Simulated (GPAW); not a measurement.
# Core-hole calculation of the Mg K edge in MgSe (P6_3mc)

Aim: the near-edge shape at the Mg K edge of MgSe (P6_3mc), and what the core hole does to it.

Calculated with GPAW 26.7.0; X-ray absorption from dipole matrix elements to empty bands, plane-wave PAW LDA.

## (1) The structure

Symmetry: P6_3mc, No. 186, hexagonal system. Conventional cell: a = 4.221 Å, b = 4.221 Å, c = 6.817 Å, α = 90.00°, β = 90.00°, γ = 120.00°. Se has 4 Mg at 2.57 to 2.58 Å nearest. Nearest to Mg lie 4 Se at 2.57 to 2.58 Å. Farther neighbours and most contacts between anions are not listed.

## (2) The field without a hole

A plain self-consistent run shows whether there is a gap, which decides the set-up of the core-hole run.

scf.py

```python
import numpy as np
from ase import Atoms
from ase.parallel import parprint, paropen
from gpaw import GPAW, PW, FermiDirac, Mixer, MixerDif, setup_paths
from gpaw.test import gen
setup_paths.insert(0, '.')
gen('Mg', name='nch1s', xcname='LDA', corehole=(1, 0, 0), write_xml=True)
from gpaw.mpi import world
world.barrier()

atoms = Atoms('Se2Mg2',
    cell=[[4.22146721, 0, 0],
     [-2.11073361, 3.65589785, 0],
     [0, 0, 6.81671783]],
    scaled_positions=[[0.33333333, 0.66666667, 0.37668776],
     [0.66666667, 0.33333333, 0.87668776],
     [0.33333333, 0.66666667, 0.99831224],
     [0.66666667, 0.33333333, 0.49831224]],
    pbc=True)
atoms.calc = calc = GPAW(legacy_gpaw=True, mode=PW(430), xc='LDA', setups={2: 'nch1s'},
    kpts={'size': (7, 7, 4), 'gamma': True}, occupations=FermiDirac(0.05),
    charge=0, mixer=Mixer(0.1, 5, 50), maxiter=150,
    convergence={'density': 0.0001}, txt='scf.txt')
energy = atoms.get_potential_energy() + calc.get_reference_energy()
ef = calc.get_fermi_level()
out = dict(energy=energy, fermi=ef, forces=atoms.get_forces().tolist())
parprint(f'all-electron energy {energy:.4f} eV, Fermi level {ef:.4f} eV')
ev = np.array([[calc.get_eigenvalues(k, s) for k in range(len(calc.get_ibz_k_points()))] for s in range(calc.get_number_of_spins())])
out['homo'], out['lumo'], out['counts'] = ev[ev < ef].max(), ev[ev > ef].min(), sorted(set((ev < ef).sum((0, 2)).tolist()))
out['filled'] = (ev[:, 0] < ef).sum(1).tolist()
import json
with paropen('out.json', 'w') as f:
    json.dump(out, f)
```

Launch:

```sh
$ OMP_NUM_THREADS=1 mpirun -n 4 gpaw python scf.py
```

Numbers of over 12 decimals in the logs are rounded to 6 here.

The program printed:

```text
Input parameters:
  convergence: {density: 0.0001}
  kpts: {gamma: True,
         size: (7, 7, 4)}
  maxiter: 150
  mixer: {backend: pulay,
          beta: 0.1,
          method: separate,
          nmaxold: 5,
          weight: 50}
  mode: {ecut: 430.0,
         name: pw}
  occupations: {fixmagmom: False,
                name: fermi-dirac,
                width: 0.05}
  setups: {2: nch1s}

Initialize ...

[... PAW data sets ...]

Reference energy: -142888.807314  # eV

Spin-paired calculation

[... convergence settings ...]
Symmetries present (total): 1
  [... symmetry matrices ...]

196 k-points: 7 x 7 x 4 Monkhorst-Pack grid + [0.000000,0.000000,1/8]
99 k-points in the irreducible part of the Brillouin zone
       k-points in crystal coordinates                weights
   0:     0.00000000    0.00000000    0.00000000          1/196
   1:     0.00000000    0.00000000    0.25000000          2/196
   2:     0.00000000    0.00000000    0.50000000          1/196
   3:     0.00000000    0.14285714   -0.25000000          2/196
   4:     0.00000000    0.14285714    0.00000000          2/196
   5:     0.00000000    0.14285714    0.25000000          2/196
   6:     0.00000000    0.14285714    0.50000000          2/196
   7:     0.00000000    0.28571429   -0.25000000          2/196
   8:     0.00000000    0.28571429    0.00000000          2/196
   9:     0.00000000    0.28571429    0.25000000          2/196
          ...
  98:     0.42857143    0.42857143    0.50000000          2/196

Wave functions: Plane wave expansion
  Cutoff energy: 430.000 eV
  Number of coefficients (min, max): 2112, 2144
  Pulay-stress correction: 0.000000 eV/Ang^3 (de/decut=0.000000)
  Using FFTW library
  Wavefunction extrapolation:
    Improved wavefunction reuse through dual PAW basis

Occupation numbers: Fermi-Dirac:
  width: 0.0500  # eV

Eigensolver
   Davidson(niter=2)

Densities:
  Coarse grid: 21*21*35 grid
  Fine grid: 42*42*70 grid
  Total Charge: 0.000000

Density mixing:
  Method: separate
  Backend: pulay
  Linear mixing parameter: 0.1
  old densities: 5
  Width of damping distribution: 1.1
  Damping of long wavelength oscillations: 50

[... Hamiltonian set-up ...]
Number of atoms: 4
Number of atomic orbitals: 24
Number of bands in calculation: 24
Number of valence electrons: 32
Bands to converge: occupied

... initialized

Initializing position-dependent things.

Density initialized from atomic densities
Creating initial wave functions:
  24 bands from LCAO basis set

        Mg
            Se

            Mg
        Se

Atomic positions and initial magnetic moments

Positions:
   0 Se    -0.000000    2.437265    2.567774    ( 0.0000,  0.0000,  0.0000)
   1 Se     2.110734    1.218633    5.976133    ( 0.0000,  0.0000,  0.0000)
   2 Mg    -0.000000    2.437265    6.805213    ( 0.0000,  0.0000,  0.0000)
   3 Mg     2.110734    1.218633    3.396854    ( 0.0000,  0.0000,  0.0000)

Unit cell:
           periodic     x           y           z      points  spacing
  1. axis:    yes    4.221467    0.000000    0.000000    21     0.1741
  2. axis:    yes   -2.110734    3.655898    0.000000    21     0.1741
  3. axis:    yes    0.000000    0.000000    6.816718    35     0.1948

  Lengths:   4.221467   4.221467   6.816718
  Angles:   90.000000  90.000000 120.000000

Effective grid spacing dv^(1/3) = 0.1896

iter:   1   -17.604911
iter:   2   -17.386014   -1.10  -1.11
iter:   3   -16.995209   -1.23  -1.19
iter:   4   -16.993447   -2.14  -1.58
iter:   5   -16.989799c  -2.83  -1.76
iter:   6   -16.988948c  -3.43  -2.63
iter:   7   -16.989064c  -4.40  -3.07
iter:   8   -16.988808c  -4.81  -2.92
iter:   9   -16.988807c  -5.65  -3.79
iter:  10   -16.988811c  -6.03  -3.74
iter:  11   -16.988808c  -6.49  -3.88
iter:  12   -16.988808c  -6.93  -4.42c
iter:  13   -16.988808c  -7.30  -4.42c
iter:  14   -16.988808c  -7.54c -4.36c

Converged after 14 iterations.

Dipole moment: (0.000001, -0.000000, 4.129045) |e|*Ang

Energy contributions relative to reference atoms: (reference = -142888.807314)

Kinetic:        +18.927320
Potential:      -17.139485
External:        +0.000000
XC:             -18.541586
Entropy (-ST):   -0.000000
Local:           -0.235057
SIC:             +0.000000
--------------------------
Free energy:    -16.988808
Extrapolated:   -16.988808

Showing only first 2 kpts
 Kpt  Band  Eigenvalues  Occupancy
  0    14      1.74998    2.00000
  0    15      1.80960    2.00000
  0    16      4.21496    0.00000
  0    17      5.54118    0.00000

  1    14      1.68056    2.00000
  1    15      1.68056    2.00000
  1    16      5.01582    0.00000
  1    17      5.67497    0.00000

Fermi level: 2.78836

Gap: 2.405 eV
Transition (v -> c):
  (s=0, k=0, n=15, [0.00, 0.00, 0.00]) -> (s=0, k=0, n=16, [0.00, 0.00, 0.00])
No difference between direct/indirect transitions

Forces in eV/Ang:
  0 Se    0.00000   -0.00000    0.00909
  1 Se   -0.00000    0.00000    0.00874
  2 Mg   -0.00000    0.00000   -0.00771
  3 Mg    0.00000   -0.00000   -0.00760
Scalar-relativistic atomic LDA calculation for Mg (Magnesium, Z=12)
Core hole in 1s state (1s occupation: 2.0)
450 radial gridpoints.
|------------------------------------------------|
|------------------------------------------------|
[... the atom generator's iteration count ...]

Energy contributions:
-------------------------
Kinetic:     +199.421891
XC:           -15.478236
Potential:   -383.390681
-------------------------
Total:       -199.447026

state      eigenvalue         ekin         rmax
-----------------------------------------------
1s^2.0 :   -46.058148    66.987568        0.085
2s^2.0 :    -2.913890     8.631240        0.548
2p^6.0 :    -1.717103     7.802539        0.477
3s^2.0 :    -0.175717     0.684522        2.514
3p^0.0 :    -0.050476     0.349037        3.500
-----------------------------------------------
(units: Bohr and Hartree)

Generating PAW setup
Kinetic energy of the core from tauc = 134.219440
Cutoffs:
rc(s)=2.060
rc(p)=2.050
rc(d)=1.960
rc(vbar)=2.000
rc(comp)=1.950
rc(nct)=2.060

Kinetic energy of the core states: 133.975135
Charge: 0.0
Core electrons: 2.0
Valence electrons: 10.0
Pseudo-core charge: 0.000000
Shape function alpha=2.630
Pseudo-electron charge 2.915379
state    eigenvalue         norm
--------------------------------
2s(2) :    -2.913890     0.147237
3s(2) :    -0.175717     1.006311
2p(6) :    -1.717103     0.101380
3p(0) :    -0.050476     0.993759
*d    :     0.000000
--------------------------------

Diagonalizing with gridspacing h=0.050

state   all-electron     PAW
-------------------------------
2s:      -2.913890    -2.914469
2p:      -1.717103    -1.717995
*d:                    0.032132
*f:                    0.068122
-------------------------------
all-electron energy -142905.7961 eV, Fermi level 2.7884 eV
```

It took 24 s on 4 MPI ranks of Arm Neoverse V2, shared host; peak memory 0.21 GiB.

The mesh shows a gap of 2.41 eV, so the hole is first treated in a charged cell, without the excited electron.

## (3) Spectrum without a core hole, Mg atom 3

This cheap baseline ignores the attraction of the hole: it shows the absorber's empty states as they are in the ground state. The data set with a hole of occupation 0 only carries the core orbital.

The absorber has 4 Se at 2.57 Å (tetrahedral, site symmetry 3m).

xas.py

```python
import numpy as np
from ase import Atoms
from ase.parallel import parprint, paropen
from gpaw import GPAW, PW, FermiDirac, Mixer, MixerDif, setup_paths
from gpaw.test import gen
setup_paths.insert(0, '.')
gen('Mg', name='nch1s', xcname='LDA', corehole=(1, 0, 0), write_xml=True)
from gpaw.mpi import world
world.barrier()

atoms = Atoms('Se2Mg2',
    cell=[[4.22146721, 0, 0],
     [-2.11073361, 3.65589785, 0],
     [0, 0, 6.81671783]],
    scaled_positions=[[0.33333333, 0.66666667, 0.37668776],
     [0.66666667, 0.33333333, 0.87668776],
     [0.33333333, 0.66666667, 0.99831224],
     [0.66666667, 0.33333333, 0.49831224]],
    pbc=True)
atoms.calc = calc = GPAW(legacy_gpaw=True, mode=PW(430), xc='LDA', setups={2: 'nch1s'},
    kpts={'size': (7, 7, 4), 'gamma': True}, occupations=FermiDirac(0.02),
    charge=0, mixer=Mixer(0.1, 5, 50), maxiter=150,
    convergence={'density': 0.0001}, txt='scf.txt')
energy = atoms.get_potential_energy() + calc.get_reference_energy()
ef = calc.get_fermi_level()
out = dict(energy=energy, fermi=ef, forces=atoms.get_forces().tolist())
parprint(f'all-electron energy {energy:.4f} eV, Fermi level {ef:.4f} eV')
ev = np.array([[calc.get_eigenvalues(k, s) for k in range(len(calc.get_ibz_k_points()))] for s in range(calc.get_number_of_spins())])
out['homo'], out['lumo'], out['counts'] = ev[ev < ef].max(), ev[ev > ef].min(), sorted(set((ev < ef).sum((0, 2)).tolist()))
out['filled'] = (ev[:, 0] < ef).sum(1).tolist()

from ase.units import Ha
from gpaw.xas import dipole_matrix_elements
nb = int(calc.get_number_of_electrons() / 2) + 66
top, nb = nb, nb + 8 + nb // 12
nscf = calc.fixed_density(kpts={'size': (6, 6, 4), 'gamma': True}, nbands=nb,
    convergence={'bands': top, 'eigenstates': 1e-5}, maxiter=60, txt='nscf.txt')
cell = atoms.cell.array
ops = [cell.T @ U.T @ np.linalg.inv(cell.T) for U in nscf.wfs.kd.symmetry.op_scc]
filled = [16]  # bands filled in the ground state, by spin
E = np.arange(-25, 34, 0.1)
fwhm = np.interp(E, [4, 25], [0.9, 3.5])
Y, X, zero, highest = 0, 0, 1e9, 1e9
for spin in range(nscf.get_number_of_spins()):
    wfs = nscf.wfs
    A = dipole_matrix_elements(wfs.setups[2])
    eps = np.zeros((wfs.kd.nibzkpts, nb))
    d = np.zeros((3, A.shape[1], wfs.kd.nibzkpts, nb), complex)
    for kpt in wfs.kpt_u:
        if kpt.s == spin and 2 in kpt.P_ani:
            eps[kpt.k] = kpt.eps_n * Ha
            d[:, :, kpt.k] = (kpt.weight * wfs.nspins / 2) ** 0.5 * np.inner(A, kpt.P_ani[2])
    world.sum(eps)
    world.sum(d)
    T = np.einsum('amkn,bmkn->abkn', d, d.conj()).real
    T = sum(np.einsum('ai,ijkn,bj->abkn', R, T, R) for R in ops) / len(ops)
    empty = np.ones_like(eps, bool) & (np.arange(nb) >= filled[spin])
    zero, highest = min(zero, eps[empty].min()), min(highest, eps[:, top - 1].min())
    lines = [(eps, T, empty)] if spin == 0 else lines + [(eps, T, empty)]
for eps, T, empty in lines:
    f = np.einsum('aakn->akn', T).reshape(3, -1)
    x = eps.ravel() - zero
    w = np.interp(x, E, fwhm) / 2.35482
    g = np.exp(-0.5 * ((E[:, None] - x) / w) ** 2) / (w * (2 * np.pi) ** 0.5)
    Y = Y + (f * empty.ravel()) @ g.T
    X = X + (f * ~empty.ravel()) @ g.T
out.update(E=E.round(2).tolist(), xas=Y.tolist(), xes=X.tolist(), zero=zero, valid=highest - zero, nk=len(eps), nb=nb)
for i in range(0, len(E), 10):
    parprint(f'{E[i]:7.2f}', *(f'{v:10.3e}' for v in Y[:, i]))
import json
with paropen('out.json', 'w') as f:
    json.dump(out, f)
```

Launch:

```sh
$ OMP_NUM_THREADS=1 mpirun -n 4 gpaw python xas.py
```

The program printed:

```text
Input parameters:
  convergence: {density: 0.0001}
  kpts: {gamma: True,
         size: (7, 7, 4)}
  maxiter: 150
  mixer: {backend: pulay,
          beta: 0.1,
          method: separate,
          nmaxold: 5,
          weight: 50}
  mode: {ecut: 430.0,
         name: pw}
  occupations: {fixmagmom: False,
                name: fermi-dirac,
                width: 0.02}
  setups: {2: nch1s}

Initialize ...

[...]
*d    :     0.000000
--------------------------------

Diagonalizing with gridspacing h=0.050

state   all-electron     PAW
-------------------------------
2s:      -2.913890    -2.914469
2p:      -1.717103    -1.717995
*d:                    0.032132
*f:                    0.068122
-------------------------------
all-electron energy -142905.7961 eV, Fermi level 2.4884 eV
[...]
32.00  6.982e-06  6.982e-06  6.700e-06
  33.00  6.586e-06  6.586e-06  7.546e-06
[key lines of the parts left out:]
Converged after 14 iterations.
Dipole moment: (0.000001, -0.000000, 4.129045) |e|*Ang
Free energy:    -16.988808
Fermi level: 2.48836
```

Run time: 75 s. Hardware: 4 MPI ranks; peak memory 0.36 GiB; 5 min of CPU time.

The Mg K spectrum, Mg atom 3, no core hole (energy from the lowest empty level; intensity scaled to a mean of 1 over the first 20 eV; polarised curves are means over the symmetry-equivalent atoms):

```csv
E (eV),isotropic,ε ⊥ c,ε ∥ c
-2.0,0.00,0.00,0.00
-1.4,0.00,0.00,0.00
-0.8,0.00,0.00,0.00
-0.2,0.00,0.00,0.00
0.4,0.01,0.00,0.01
1.0,0.10,0.10,0.09
1.6,0.46,0.47,0.44
2.2,0.72,0.74,0.69
2.8,0.61,0.57,0.68
3.4,0.87,0.72,1.17
4.0,1.05,0.99,1.16
4.6,1.60,1.72,1.35
5.2,1.53,1.66,1.28
5.8,1.34,1.38,1.26
6.4,1.27,1.28,1.25
7.0,1.33,1.32,1.35
7.6,1.29,1.29,1.29
8.2,1.12,1.06,1.23
8.8,0.95,0.85,1.15
9.4,0.94,0.87,1.09
10.0,1.10,1.09,1.11
10.6,1.24,1.30,1.12
11.2,1.25,1.33,1.10
11.8,1.14,1.18,1.05
12.4,1.05,1.07,1.01
13.0,1.07,1.09,1.03
13.6,1.10,1.11,1.07
14.2,1.06,1.05,1.08
14.8,1.00,0.95,1.09
15.4,0.98,0.91,1.12
16.0,1.00,0.93,1.14
16.6,1.02,0.97,1.11
17.2,1.03,1.02,1.04
17.8,1.02,1.05,0.94
18.4,0.99,1.06,0.86
19.0,0.96,1.05,0.80
19.6,0.93,1.00,0.80
20.2,0.90,0.93,0.83
20.8,0.87,0.88,0.87
21.4,0.86,0.84,0.89
22.0,0.85,0.83,0.90
22.6,0.83,0.81,0.88
23.2,0.81,0.79,0.85
23.8,0.79,0.76,0.83
24.4,0.76,0.73,0.81
25.0,0.73,0.70,0.78
25.6,0.71,0.68,0.76
26.2,0.69,0.67,0.73
26.8,0.69,0.67,0.72
27.4,0.70,0.69,0.71
28.0,0.72,0.72,0.70
28.6,0.74,0.76,0.69
29.2,0.76,0.79,0.68
29.8,0.77,0.81,0.67
30.4,0.76,0.82,0.66
31.0,0.76,0.80,0.67
31.6,0.75,0.77,0.69
```

Main maxima below 24 eV (height): 2.1 eV (0.72), 4.8 eV (1.66), 7.2 eV (1.34), 11.0 eV (1.27), 13.6 eV (1.10) and 17.1 eV (1.03). A K edge sees empty p states on the absorber.

The same matrix elements for filled bands give the Mg K emission of Mg atom 3 (ground-state approximation; energy from the lowest empty level, largest value 1):

```csv
E (eV),emission
-24.00,0.00
-23.25,0.00
-22.50,0.00
-21.75,0.00
-21.00,0.00
-20.25,0.00
-19.50,0.00
-18.75,0.00
-18.00,0.00
-17.25,0.00
-16.50,0.00
-15.75,0.00
-15.00,0.00
-14.25,0.04
-13.50,0.20
-12.75,0.03
-12.00,0.00
-11.25,0.00
-10.50,0.00
-9.75,0.00
-9.00,0.00
-8.25,0.00
-7.50,0.00
-6.75,0.00
-6.00,0.04
-5.25,0.24
-4.50,0.38
-3.75,0.82
-3.00,0.90
-2.25,0.15
-1.50,0.00
-0.75,0.00
0.00,0.00
0.75,0.00
1.50,0.00
2.25,0.00
3.00,0.00
```

Emission maxima: -13.6 eV (0.20) and -3.2 eV (1.00).

## (4) Supercell without a hole, the energy reference

The photon energy needs a difference of total energies, so the cell and mesh of the coming hole run are first run without a hole.

scf.py, as its differences from that of step 2:

```diff
@@ -10,13 +10,21 @@
 
-atoms = Atoms('Se2Mg2',
-    cell=[[4.22146721, 0, 0],
-     [-2.11073361, 3.65589785, 0],
-     [0, 0, 6.81671783]],
-    scaled_positions=[[0.33333333, 0.66666667, 0.37668776],
-     [0.66666667, 0.33333333, 0.87668776],
-     [0.33333333, 0.66666667, 0.99831224],
-     [0.66666667, 0.33333333, 0.49831224]],
+atoms = Atoms('Se6Mg6',
+    cell=[[6.33220082, 3.65589785, 0],
+     [6.33220082, -3.65589785, 0],
+     [-4.22146721, 0, -6.81671783]],
+    scaled_positions=[[0.20777075, 0.54110408, 0.62331224],
+     [0.54110408, 0.87443741, 0.62331224],
+     [0.87443741, 0.20777075, 0.62331224],
+     [0.04110408, 0.70777075, 0.12331224],
+     [0.37443741, 0.04110408, 0.12331224],
+     [0.70777075, 0.37443741, 0.12331224],
+     [0.00056259, 0.33389592, 0.00168776],
+     [0.33389592, 0.66722925, 0.00168776],
+     [0.66722925, 0.00056259, 0.00168776],
+     [0.16722925, 0.83389592, 0.50168776],
+     [0.50056259, 0.16722925, 0.50168776],
+     [0.83389592, 0.50056259, 0.50168776]],
     pbc=True)
-atoms.calc = calc = GPAW(legacy_gpaw=True, mode=PW(430), xc='LDA', setups={2: 'nch1s'},
-    kpts={'size': (7, 7, 4), 'gamma': True}, occupations=FermiDirac(0.05),
+atoms.calc = calc = GPAW(legacy_gpaw=True, mode=PW(430), xc='LDA', setups={6: 'nch1s'},
+    kpts={'size': (3, 3, 3), 'gamma': True}, occupations=FermiDirac(0.02),
     charge=0, mixer=Mixer(0.1, 5, 50), maxiter=150,
```

Launch:

```sh
$ OMP_NUM_THREADS=1 mpirun -n 4 gpaw python scf.py
```

The program printed:

```text
Input parameters:
  convergence: {density: 0.0001}
  kpts: {gamma: True,
         size: (3, 3, 3)}
  maxiter: 150
  mixer: {backend: pulay,
          beta: 0.1,
          method: separate,
          nmaxold: 5,
          weight: 50}
  mode: {ecut: 430.0,
         name: pw}
  occupations: {fixmagmom: False,
                name: fermi-dirac,
                width: 0.02}
  setups: {6: nch1s}

Initialize ...

[...]
2s(2) :    -2.913890     0.147237
3s(2) :    -0.175717     1.006311
2p(6) :    -1.717103     0.101380
3p(0) :    -0.050476     0.993759
*d    :     0.000000
--------------------------------

Diagonalizing with gridspacing h=0.050

state   all-electron     PAW
-------------------------------
2s:      -2.913890    -2.914469
2p:      -1.717103    -1.717995
*d:                    0.032132
*f:                    0.068122
-------------------------------
all-electron energy -428717.3865 eV, Fermi level 2.4885 eV
[key lines of the parts left out:]
Converged after 17 iterations.
Dipole moment: (-7.563877, 0.000005, 12.388829) |e|*Ang
Free energy:    -50.964547
Fermi level: 2.48848
```

Elapsed: 44 s, on 4 MPI ranks; peak memory 0.3 GiB.

Reference energy: -428717.387 eV with the cores included.

(Part 1 of 3 ends here.)

[Banner, clock and machine lines of the logs are left out without a mark of their own.]

[Logs are printed without paths, hosts, clocks, repeated set-up lines and the standing remarks that a program may print on its own settings, such as how far it seeks lower states.]

[Hosts, paths, dates, database ids (printed as entryN), source tags and the programs' standing remarks are cut or masked in the printed files.]

[Lists of maxima count a maximum above −3 eV only where it reaches 4 % of the highest in the window and stands out from its surroundings by 2 % of it (1.5 % where it reaches 55 %); shoulders and weaker maxima are passed over, and of the rest the first, up to two pre-edge ones and the few strongest are named.]
